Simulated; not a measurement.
# H_O in MgO (Fm-3m), charge 0

One charge state (0) of a hydrogen on a lattice site in MgO (Fm-3m), run in a cell of 54 host atoms with 1 O taken out and 1 H put in.

Main program and level: unnamed code; plane-wave PAW DFT, r2SCAN; relaxation and single points of a defect supercell.

## 1. Starting point

The cell holds 54 atoms: 27 Mg, 26 O and 1 H. Cell: a = 8.925 Å, b = 8.925 Å, c = 8.925 Å, α = 60.0°, β = 60.0°, γ = 60.0°. It derives from MgO (space group Fm-3m). Nearest the centre at fractional (0.500, 0.500, 0.500): H28 at 0.00 Å, Mg51 at 2.10 Å, Mg47 at 2.10 Å, Mg35 at 2.10 Å, Mg45 at 2.10 Å, Mg29 at 2.10 Å, Mg33 at 2.10 Å, O30 at 2.98 Å.

As a file:

```xyz
54
Lattice="0.0000 6.3112 6.3112 6.3112 0.0000 6.3112 6.3112 6.3112 0.0000" Properties=species:S:1:pos:R:3 pbc="T T T"
Mg    0.0000    0.0000    0.0000
O     2.1037    2.1037    2.1037
Mg    2.1037    2.1037    0.0000
O     4.2075    4.2075    2.1037
Mg    4.2075    4.2075    0.0000
O     6.3112    6.3112    2.1037
Mg    2.1037    0.0000    2.1037
O     4.2075    2.1037    4.2075
Mg    4.2075    2.1037    2.1037
O     6.3112    4.2075    4.2075
Mg    6.3112    4.2075    2.1037
O     8.4150    6.3112    4.2075
Mg    4.2075    0.0000    4.2075
O     6.3112    2.1037    6.3112
Mg    6.3112    2.1037    4.2075
O     8.4150    4.2075    6.3112
Mg    8.4150    4.2075    4.2075
O    10.5187    6.3112    6.3112
Mg    0.0000    2.1037    2.1037
O     2.1037    4.2075    4.2075
Mg    2.1037    4.2075    2.1037
O     4.2075    6.3112    4.2075
Mg    4.2075    6.3112    2.1037
O     6.3112    8.4150    4.2075
Mg    2.1037    2.1037    4.2075
O     4.2075    4.2075    6.3112
Mg    4.2075    4.2075    4.2075
H     6.3112    6.3112    6.3112
Mg    6.3112    6.3112    4.2075
O     8.4150    8.4150    6.3112
Mg    4.2075    2.1037    6.3112
O     6.3112    4.2075    8.4150
Mg    6.3112    4.2075    6.3112
O     8.4150    6.3112    8.4150
Mg    8.4150    6.3112    6.3112
O    10.5187    8.4150    8.4150
Mg    0.0000    4.2075    4.2075
O     2.1037    6.3112    6.3112
Mg    2.1037    6.3112    4.2075
O     4.2075    8.4150    6.3112
Mg    4.2075    8.4150    4.2075
O     6.3112   10.5187    6.3112
Mg    2.1037    4.2075    6.3112
O     4.2075    6.3112    8.4150
Mg    4.2075    6.3112    6.3112
O     6.3112    8.4150    8.4150
Mg    6.3112    8.4150    6.3112
O     8.4150   10.5187    8.4150
Mg    4.2075    4.2075    8.4150
O     6.3112    6.3112   10.5187
Mg    6.3112    6.3112    8.4150
O     8.4150    8.4150   10.5187
Mg    8.4150    8.4150    8.4150
O    10.5187   10.5187   10.5187
```

The host's dielectric constants go in as inputs: 3.24 for the electrons alone, 10.37 with the ions, from a response run on this crystal (DFPT, PBEsol) at that run's own cell.

The cell's shortest repeat is 8.9 Å.

The run is spin-polarised, with the moment locked to 1 μB.

## 2. Geometry, r2SCAN

Each atom starts 0.05 Å or so off its site in a random direction: a symmetric start keeps its symmetry, and would miss off-centre moves and Jahn–Teller distortions. Forces are taken at one point at (¼, ¼, ¼). The electron count is odd, so at least one spin is unpaired; this run locks the moment at 1 μB.

q0_M1.relax/input.yaml

```yaml
crystal:
  lattice:
    - [0.0, 2.10374764, 2.10374764]
    - [2.10374764, 0.0, 2.10374764]
    - [2.10374764, 2.10374764, 0.0]
  atoms:
    - { symbol: Mg, position: [0.0, 0.0, 0.0] }
    - { symbol: O, position: [0.5, 0.5, 0.5] }
  supercell: [3, 3, 3]
  defects: [{ substitution: { at: 27, symbol: H } }]
basis:
  ecutwfc: 500
  xc_grid: 2
hamiltonian:
  xc: r2scan
  pseudopotentials: { kind: paw, paw: { folder: soft_1 } }
kpoints:
  mp_grid: { grid: [1, 1, 1], shift: [0.25, 0.25, 0.25] }
magnetization:
  spin_polarized: true
  initial_magnetization: 1
  spin_locking: { lock_magnetization: hard }
scf:
  occupations: { method: fixed }
  max_iter: 60
output:
  forces: true
  charged_corrections: { epsilon: 3.24, static_epsilon: 10.37 }
relax:
  f_tol: 0.02
  max_steps: 80
  random_displacement: { amplitude: 0.05, seed: 9509 }
checkpoint:
  write: "../q0_M1.relax.run"
  compress: false
  write_wavefunctions: true
  write_every: 100000
```

On the command line:

```sh
$ dft run input.yaml --threads 4 --pin off --max-ram 7536MiB --backend cpu --events-out ev --progress --plain --runs-dir out
```

Numbers of over 12 decimals in the logs are rounded to 6 here.

Log:

```text
[... repeated set-up lines and file paths are left out, and long positions are rounded to six places ...]
Warning: This run holds its total moment fixed (magnetization.spin_locking.lock_magnetization: hard) and mixes its density by anderson or broyden (scf.mixing.algorithm, typed or taken by auto). [...]
Engine: dft, aarch64-unknown-linux-gnu
Pseudopotentials: kind: paw
Pseudopotential: Mg, paw, valence charge 10, recommended cutoff 500 eV (meta_gga), soft_1/Mg.paw
Pseudopotential: O, paw, valence charge 6, recommended cutoff 500 eV (meta_gga), soft_1/O.paw
Pseudopotential: H, paw, valence charge 1, recommended cutoff 500 eV (meta_gga), soft_1/H.paw
Functional definition: r2SCAN
  parameter k0 = 0.174
  parameter k1 = 0.065
  parameter a1 = 4.9479
  exchange = r2scan_x(k0 = k0, k1 = k1, a1 = a1)
  correlation = r2scan_c
Crystal: 54 atoms, lattice volume = 502.776 Å³
Basis set: ecut = 500 eV, 12675 PW (Γ), exchange–correlation on 144×144×144 points (8 copies of the dense FFT grid, shifted against one another)
Bands: 268, of which v1, the nominal top of the filled ones, is band 214 counted from 1 (213 counted from 0)
Symmetry: 1 space group operations
k-points: 1
Non-local potential: Mg, projectors of the file, l = 0: 3, l = 1: 2, l = 2: 1
Non-local potential: O, projectors of the file, l = 0: 2, l = 1: 2, l = 2: 1
Non-local potential: H, projectors of the file, l = 0: 2, l = 1: 1
PAW form: soft (Blöchl's): semilocal exchange-correlation on the pseudo side does not see the compensation charge
PAW frozen core: Mg, regenerated for the run's functional (the file was generated under x = pbe(κ = 0.804, μ = 0.219515), c = pbe(β = 0.066725))
PAW frozen core: O, regenerated for the run's functional (the file was generated under x = pbe(κ = 0.804, μ = 0.219515), c = pbe(β = 0.066725))
PAW one-centre angular grid: Mg, 302 points (default); XC on 224 Gauss nodes
PAW one-centre angular grid: O, 302 points (default); XC on 160 Gauss nodes
PAW one-centre angular grid: H, 302 points (default); XC on 160 Gauss nodes
Initial density: superposition of atomic densities (chi_scale 0.1, normalization cell, long waves kept (reshape's long-wave potential 0.31 eV rms))
Starting moments: Σ|m| = 1 μB on 54 of 54 sites
Initial wavefunctions: pseudopotential atomic-orbital guess
Functional: x = r2scan, c = r2scan; τ floored in thin density (d = 2e-4 eV/Å³)
SCF iter   1: F=—  HF=-66883.608124 eV  |F-HF|=—  |Δ(HF+E_count)|=         —  Δρ=4.14e-2 (↑3.79e-2 ↓4.14e-2)  dr2=1.76e1  dr2_τ=4.20e-1  dr2_m=5.49e-2  M=1.000 μB ∫|m|=1.004 μB  β_m=1.20  ethr=3.10e-3  ⟨swp⟩=5.0  Hψ=1532  notcnv=0  defer=102
preconditioner: auto → Resta (q_TF=auto, 2.655 Å⁻¹)  ε∞=3.0  [insulator: Δε(μ)=0.372 eV  Ē_g=16.899 eV  n_scr=168 (ndim 8)  ℏωp=24.1 eV  f_vac=0.000  ε∞_Penn≈3.0]
spin=Collinear: Resta preconditioning applied to the charge; magnetization (m = ρ↑ − ρ↓) channel mixes plain (no charge-response kernel on spin).
SCF iter   2: F=—  HF=-66889.399600 eV  |F-HF|=—  |Δ(HF+E_count)|=    5.79e0  Δρ=2.81e-2 (↑2.81e-2 ↓2.74e-2)  dr2=9.73e0  dr2_τ=8.31e-2  dr2_m=6.86e-3  M=1.000 μB ∫|m|=1.086 μB  β_m=1.20  ethr=3.10e-3  ⟨swp⟩=3.0  Hψ=979  notcnv=0  defer=102  κ⁻¹=1.0e0(r=1)
SCF iter   3: F=—  HF=-66892.903447 eV  |F-HF|=—  |Δ(HF+E_count)|=    3.50e0  Δρ=9.29e-3 (↑8.13e-3 ↓9.29e-3)  dr2=1.10e0  dr2_τ=3.61e-2  dr2_m=1.73e-2  M=1.000 μB ∫|m|=1.145 μB  β_m=1.20  ethr=2.28e-3  ⟨swp⟩=2.5  Hψ=887  notcnv=0  defer=103  κ⁻¹=1.0e-1(r=2)
SCF iter   4: F=—  HF=-66894.009361 eV  |F-HF|=—  |Δ(HF+E_count)|=    1.11e0  Δρ=4.40e-3 (↑4.23e-3 ↓4.40e-3)  dr2=2.36e-1  dr2_τ=3.15e-3  dr2_m=6.29e-3  M=1.000 μB ∫|m|=1.086 μB  β_m=1.20  ethr=2.58e-4  ⟨swp⟩=4.0  Hψ=974  notcnv=0  defer=105  κ⁻¹=2.1e-2(r=3)
SCF iter   5: F=—  HF=-66894.035979 eV  |F-HF|=—  |Δ(HF+E_count)|=   2.66e-2  Δρ=3.09e-3 (↑3.09e-3 ↓3.00e-3)  dr2=1.56e-1  dr2_τ=1.81e-3  dr2_m=3.61e-4  M=1.000 μB ∫|m|=1.064 μB  β_m=1.20  ethr=5.53e-5  ⟨swp⟩=3.0  Hψ=602  notcnv=0  defer=105  κ⁻¹=2.1e-3(r=4)
SCF iter   6: F=—  HF=-66894.086106 eV  |F-HF|=—  |Δ(HF+E_count)|=   5.01e-2  Δρ=1.23e-3 (↑1.23e-3 ↓1.08e-3)  dr2=1.36e-2  dr2_τ=2.94e-4  dr2_m=1.80e-3  M=1.000 μB ∫|m|=1.054 μB  β_m=1.20  ethr=3.66e-5  ⟨swp⟩=3.0  Hψ=872  notcnv=0  defer=105  κ⁻¹=8.4e-4(r=5)
SCF iter   7: F=—  HF=-66894.099174 eV  |F-HF|=—  |Δ(HF+E_count)|=   1.31e-2  Δρ=8.73e-4 (↑8.73e-4 ↓5.71e-4)  dr2=1.08e-2  dr2_τ=8.89e-5  dr2_m=4.31e-4  M=1.000 μB ∫|m|=1.062 μB  β_m=1.20  ethr=3.19e-6  ⟨swp⟩=2.0  Hψ=735  notcnv=0  defer=105  κ⁻¹=2.0e-4(r=6)
SCF iter   8: F=—  HF=-66894.101877 eV  |F-HF|=—  |Δ(HF+E_count)|=   2.70e-3  Δρ=2.87e-4 (↑2.87e-4 ↓2.60e-4)  dr2=1.11e-3  dr2_τ=1.65e-5  dr2_m=2.65e-5  M=1.000 μB ∫|m|=1.067 μB  β_m=1.20  ethr=2.53e-6  ⟨swp⟩=3.0  Hψ=600  notcnv=0  defer=105  κ⁻¹=6.2e-5(r=7)
SCF iter   9: F=—  HF=-66894.103509 eV  |F-HF|=—  |Δ(HF+E_count)|=   1.63e-3  Δρ=1.45e-4 (↑1.43e-4 ↓1.45e-4)  dr2=1.68e-4  dr2_τ=5.79e-6  dr2_m=6.74e-7  M=1.000 μB ∫|m|=1.067 μB  β_m=1.20  ethr=2.60e-7  ⟨swp⟩=2.0  Hψ=649  notcnv=0  defer=105  κ⁻¹=1.2e-5(r=8)
SCF iter  10: F=—  HF=-66894.103847 eV  |F-HF|=—  |Δ(HF+E_count)|=   3.38e-4  Δρ=6.91e-5 (↑6.91e-5 ↓6.53e-5)  dr2=3.44e-5  dr2_τ=1.21e-6  dr2_m=5.29e-7  M=1.000 μB ∫|m|=1.066 μB  β_m=1.20  ethr=3.93e-8  ⟨swp⟩=2.0  Hψ=858  notcnv=0  defer=105  κ⁻¹=3.2e-6(r=8)
SCF iter  11: F=—  HF=-66894.103921 eV  |F-HF|=—  |Δ(HF+E_count)|=   7.41e-5  Δρ=2.57e-5 (↑2.52e-5 ↓2.57e-5)  dr2=7.10e-6  dr2_τ=1.55e-7  dr2_m=5.77e-8  M=1.000 μB ∫|m|=1.066 μB  β_m=1.20  ethr=2.34e-9  ⟨swp⟩=4.0  Hψ=1479  notcnv=0  κ⁻¹=4.7e-6(r=8)
SCF iter  12: F=-66894.103929 eV  HF=-66894.103927 eV  |F-HF|=1.31e-6  |Δ(HF+E_count)|=   6.56e-6  Δρ=1.10e-5 (↑1.07e-5 ↓1.10e-5)  dr2=1.79e-6  dr2_τ=2.32e-8  dr2_m=1.52e-8  M=1.000 μB ∫|m|=1.066 μB  ethr=1.66e-9  ⟨swp⟩=3.0  Hψ=1382  notcnv=0
SCF 1 converged in 12 iterations: F = -66894.103929 eV  dr2 = 1.79e-6
  greatest PAW one-centre occupation: 1.000 electrons in one spin orbital (limit 2), on the Mg atom at site 10 (counted from 0), in its partial waves of l = 0
relax step   1: F+E_penalty+E_count = -66894.10392860 eV  Δ(F+E_penalty+E_count) = +0.000e0 eV  max|allowed force component| = 1.357e0 eV/Å  Δτ_max = 0.0000 Å  (12 SCF iters, dr2 threshold 1.00e-5 eV, accepted)
[... the SCF cycles and remarks between the steps are left out from here to the last step ...]
relax step   2: F+E_penalty+E_count = -66894.96005140 eV  Δ(F+E_penalty+E_count) = -8.561e-1 eV  max|allowed force component| = 5.681e-1 eV/Å  Δτ_max = 0.0919 Å  (8 SCF iters, dr2 threshold 1.00e-4 eV, accepted)
[...]
relax step   6: F+E_penalty+E_count = -66895.43288466 eV  Δ(F+E_penalty+E_count) = -1.020e-2 eV  max|allowed force component| = 1.238e-1 eV/Å  Δτ_max = 0.1031 Å  (7 SCF iters, dr2 threshold 2.10e-5 eV, accepted)
relax step   7: F+E_penalty+E_count = -66895.44325489 eV  Δ(F+E_penalty+E_count) = -1.037e-2 eV  max|allowed force component| = 2.842e-2 eV/Å  Δτ_max = 0.0284 Å  (7 SCF iters, dr2 threshold 3.45e-6 eV, accepted)
relax step   8: F+E_penalty+E_count = -66895.44351038 eV  Δ(F+E_penalty+E_count) = -2.555e-4 eV  max|allowed force component| = 2.319e-2 eV/Å  Δτ_max = 0.0054 Å  (7 SCF iters, accepted)
SCF iter   1: F=—  HF=-66895.442969 eV  |F-HF|=—  |Δ(HF+E_count)|=         —  Δρ=1.04e-4 (↑1.04e-4 ↓1.02e-4)  dr2=1.28e-4  dr2_τ=1.24e-4  dr2_m=2.11e-6  M=1.000 μB ∫|m|=1.079 μB  β_m=1.20  ethr=2.82e-7  ⟨swp⟩=5.0  Hψ=1058  notcnv=0  defer=105
SCF iter   2: F=—  HF=-66895.442991 eV  |F-HF|=—  |Δ(HF+E_count)|=   2.17e-5  Δρ=7.54e-5 (↑7.54e-5 ↓7.37e-5)  dr2=7.01e-5  dr2_τ=1.01e-6  dr2_m=1.06e-7  M=1.000 μB ∫|m|=1.079 μB  β_m=1.20  ethr=2.99e-8  ⟨swp⟩=2.0  Hψ=980  notcnv=0  defer=104  κ⁻¹=1.0e0(r=1)
SCF iter   3: F=—  HF=-66895.443560 eV  |F-HF|=—  |Δ(HF+E_count)|=   5.69e-4  Δρ=3.62e-5 (↑3.44e-5 ↓3.62e-5)  dr2=1.57e-5  dr2_τ=2.37e-7  dr2_m=5.08e-8  M=1.000 μB ∫|m|=1.079 μB  β_m=1.20  ethr=1.64e-8  ⟨swp⟩=2.0  Hψ=844  notcnv=0  defer=101  κ⁻¹=1.5e-1(r=2)
SCF iter   4: F=—  HF=-66895.443565 eV  |F-HF|=—  |Δ(HF+E_count)|=   5.52e-6  Δρ=9.74e-6 (↑7.94e-6 ↓9.74e-6)  dr2=1.33e-6  dr2_τ=1.08e-8  dr2_m=2.32e-8  M=1.000 μB ∫|m|=1.079 μB  β_m=1.20  ethr=3.68e-9  ⟨swp⟩=2.0  Hψ=849  notcnv=0  defer=101  κ⁻¹=5.3e-3(r=3)
SCF iter   5: F=—  HF=-66895.443566 eV  |F-HF|=—  |Δ(HF+E_count)|=   7.26e-7  Δρ=4.23e-6 (↑4.23e-6 ↓3.70e-6)  dr2=2.57e-7  dr2_τ=1.81e-9  dr2_m=4.80e-9  M=1.000 μB ∫|m|=1.079 μB  β_m=1.20  ethr=3.11e-10  ⟨swp⟩=2.5  Hψ=839  notcnv=0  defer=101  κ⁻¹=1.1e-3(r=4)
SCF iter   6: F=—  HF=-66895.443566 eV  |F-HF|=—  |Δ(HF+E_count)|=   9.25e-8  Δρ=2.24e-6 (↑1.89e-6 ↓2.24e-6)  dr2=6.03e-8  dr2_τ=5.58e-10  dr2_m=1.47e-9  M=1.000 μB ∫|m|=1.079 μB  β_m=1.20  ethr=2.34e-11  ⟨swp⟩=4.0  Hψ=1386  notcnv=0  κ⁻¹=3.5e-4(r=5)
SCF iter   7: F=-66895.443566 eV  HF=-66895.443566 eV  |F-HF|=4.22e-9  |Δ(HF+E_count)|=   2.53e-8  Δρ=9.59e-7 (↑9.59e-7 ↓8.23e-7)  dr2=8.60e-9  dr2_τ=1.59e-10  dr2_m=1.62e-10  M=1.000 μB ∫|m|=1.079 μB  ethr=1.41e-11  ⟨swp⟩=3.5  Hψ=1377  notcnv=0
SCF 9 converged in 7 iterations: F = -66895.443566 eV  dr2 = 8.60e-9
relax step   9: F+E_penalty+E_count = -66895.44356625 eV  Δ(F+E_penalty+E_count) = -5.587e-5 eV  max|allowed force component| = 8.281e-3 eV/Å  Δτ_max = 0.0033 Å  (7 SCF iters, accepted)
NSCF: frozen V_eff on 1 k-points
the band table was solved once a step of the walk had ended and its energy, with any forces and stress, was formed, with the checks that follow a solve (2238 applications of the Hamiltonian). They found nothing against the state; [...]
iter 1 solved again at ethr=2.00e-12 eV; its pass at ethr=3.10e-3 eV (dr2=8.52e-9 eV) is discarded
SCF iter   1: F=—  HF=-66895.443566 eV  |F-HF|=—  |Δ(HF+E_count)|=         —  Δρ=9.59e-7 (↑9.59e-7 ↓8.23e-7)  dr2=8.59e-9  dr2_τ=1.58e-10  dr2_m=1.62e-10  M=1.000 μB ∫|m|=1.079 μB  β_m=1.20  ethr=2.00e-12  ⟨swp⟩=2.5  Hψ=1772  notcnv=0
SCF iter   2: F=-66895.443566 eV  HF=-66895.443566 eV  |F-HF|=2.27e-9  |Δ(HF+E_count)|=   3.06e-9  Δρ=6.50e-7 (↑6.30e-7 ↓6.50e-7)  dr2=4.95e-9  dr2_τ=8.20e-11  dr2_m=1.08e-11  M=1.000 μB ∫|m|=1.079 μB  ethr=2.00e-12  ⟨swp⟩=2.5  Hψ=965  notcnv=0
SCF 10 converged in 2 iterations: F = -66895.443566 eV  dr2 = 4.95e-9
NSCF: frozen V_eff on 1 k-points
the band table was solved once a step of the walk had ended and its energy, with any forces and stress, was formed, with the checks that follow a solve (1561 applications of the Hamiltonian). They found nothing against the state; [...]
SCF converged after 2 iterations
Stability not checked: this state was not tested for a lower state beside it, because the mixer in use, unlike msr1, does not test its closes by its own steps (another_mixer; see scf.mixing.algorithm and scf.lower_state_search)
Magnetization: 1.0000 μB (214.0000 up, 213.0000 down)
Absolute magnetization: 1.0720 μB (∫|ρ↑−ρ↓|, with the PAW one-centre terms)
Spin contamination: 0.0049 ħ² per cell (⟨S²⟩ above its minimum at these occupations)
Per-site moments (μB) at R_I (Å): [(0.00049508, 0.864613), (0.00101127, 0.866407), (0.000573859, 0.863116), [... 51 left out ...]
Free energy (F): -66895.443566 eV
Harris-Foulkes:  -66895.443566 eV  (|F-HF|=2.27e-9)
Internal energy: -66895.443566 eV  (E = F + TS)
E sigma→0 (E₀):  -66895.443566 eV
Fermi energy:    12.623720 (↑ 12.623720, ↓ 7.492153) eV
--- Per-component energies (eV) ---
  E_band       = -8485.438426
  E_kinetic    = 6450.550297
  E_local      = -46025.687175  (includes V_loc(G=0)·N_el)
  E_nonlocal   = 6610.183864
  E_hartree    = 15364.651446
  E_xc         = -2603.134072
  E_vxc        = -3749.246594  (∫ρ·V_xc dr)
  E_paw        = -12504.428469  (= ΣΔE_a)
  E_vpaw       = -2739.493233  (= ΣTr[D̂ρ^β])
  E_aug_tail   = 0.007173  (compensation charges beyond the density's cutoff)
  E_vtau       = 238.944457  (kinetic-family band-sum trace: ∫τ·v_τ [+ j·A + Jᵃ·Aᵃ] dr)
  E_ewald      = -34186.048542
  E_core_change = -1.538087  (= ΣΔE_core)
  E_smearing   = -0.000000  (= −TS)
  E_closure    = -0.000000  (closes the sum)
  Σ components = -66895.443566   (vs F -66895.443566, Δ=0.00e0)
--- Forces (eV/Å), atoms counted from 1 ---
  atom   1  Mg    -0.00131213    -0.00237293    -0.00190815
  atom   2  O     -0.00072944    -0.00092816    -0.00169056
  [... 9 atoms left out ...]
  atom  12  O     -0.00386918     0.00059792     0.00304987
  [... 15 atoms left out ...]
  atom  28  H      0.00232893    -0.00179874     0.00260774
  atom  29  Mg    -0.00317040    -0.00260787     0.00249382
  atom  30  O      0.00122807     0.00098247    -0.00535379
  [... 1 atom left out ...]
  atom  32  O     -0.00305968     0.00305477    -0.00453810
  atom  33  Mg    -0.00076890     0.00250875    -0.00485924
  [... 1 atom left out ...]
  atom  35  Mg    -0.00022434     0.00266761     0.00688407
  [... 9 atoms left out ...]
  atom  45  Mg     0.00317362     0.00017789    -0.00449216
  [... 1 atom left out ...]
  atom  47  Mg     0.00272295    -0.00157697     0.00474515
  [... 3 atoms left out ...]
  atom  51  Mg     0.00827268     0.00607775    -0.00110079
  [... 3 atoms left out ...]
  max |Σ_I F_I| component: 3.77e-2 eV/Å
--- Band table (eV) ---
  k-point 0 ↑: bands = ["-67.4109", "-67.4094", "-67.4088", "-67.4085", [... 260 left out ...] "21.2200", "21.2482", "21.2483", "21.3337"]
  k-point 0 ↓: bands = ["-67.4103", "-67.4088", "-67.4082", "-67.4079", [... 260 left out ...] "21.2758", "21.2759", "21.2872", "21.3659"]
--- Relaxed structure (9 steps of the walk, 9 accepted, 0 SCFs on fresh bases) ---
  F+E_penalty+E_count = -66895.44356625 eV   max|allowed force component| = 8.281e-3 eV/Å
  atoms:
    - { symbol: Mg, position: [-0.001464, 0.000239, 0.000402] }
    - { symbol: O, position: [0.164785, 0.166512, 0.166615] }
    [... 9 atoms left out ...]
    - { symbol: O, position: [0.167948, 0.500309, 0.830943] }
    [... 15 atoms left out ...]
    - { symbol: H, position: [0.525712, 0.527166, 0.527596] }
    - { symbol: Mg, position: [0.328212, 0.329906, 0.665287] }
    - { symbol: O, position: [0.498306, 0.499985, 0.837552] }
    [... 1 atom left out ...]
    - { symbol: O, position: [0.498611, 0.830872, 0.169759] }
    - { symbol: Mg, position: [0.328221, 0.665190, 0.329990] }
    [... 1 atom left out ...]
    - { symbol: Mg, position: [0.330897, 0.671630, 0.671803] }
    [... 9 atoms left out ...]
    - { symbol: Mg, position: [0.663481, 0.329910, 0.329985] }
    [... 1 atom left out ...]
    - { symbol: Mg, position: [0.670013, 0.332512, 0.671816] }
    [... 3 atoms left out ...]
    - { symbol: Mg, position: [0.669975, 0.671605, 0.332678] }
    [... 3 atoms left out ...]
```

Run time: 3.9 min. Hardware: 4 threads of Arm Neoverse V1, shared host; peak memory 2.3 GiB.

The steps of the relaxation:

```csv
step,energy less that of the first step (eV),largest force component (eV/Å)
1,0.0000,1.3565
2,-0.8561,0.5681
3,-1.1409,0.3560
4,-1.3011,0.1977
5,-1.3188,0.2611
6,-1.3290,0.1238
7,-1.3393,0.0284
8,-1.3396,0.0232
9,-1.3396,0.0083
```

The atoms that moved most (Å, from the sites as typed, ahead of the random displacement, the mean shift of all atoms taken out):

```csv
atom,dx,dy,dz,length
H28,0.338,0.339,0.337,0.585
Mg45,-0.051,-0.039,-0.038,0.074
Mg33,-0.038,-0.051,-0.038,0.074
Mg29,-0.038,-0.038,-0.051,0.074
O26,-0.048,-0.048,-0.003,0.068
O22,-0.048,-0.003,-0.048,0.068
O10,-0.003,-0.048,-0.048,0.068
Mg47,0.019,0.056,0.019,0.062
```

The largest force component ends at 0.0083 eV/Å, within the tolerance of 0.02 eV/Å. The energy fell by 1.34 eV, counted from the randomly displaced start.

Neighbours of H28 at the end:

```csv
atom,distance (Å)
Mg47,1.876
Mg35,1.877
Mg51,1.877
O30,2.546
O46,2.547
O34,2.548
Mg29,2.548
Mg45,2.548
Mg33,2.550
```

(Continued in part 2 of 2.)

[Logs are printed without paths, hosts, clocks, repeated set-up lines and the standing remarks that a program may print on its own settings, such as how far it seeks lower states.]

[Hosts, paths, dates, database ids (printed as entryN), source tags and the programs' standing remarks are cut or masked in the printed files.]

[A defect's name tells the site on which it was built; relaxed atoms can leave that site.]

[For some hosts the program warned that the k-mesh of the response run may be too coarse for force constants and the static dielectric constant; such warnings are not shown here.]
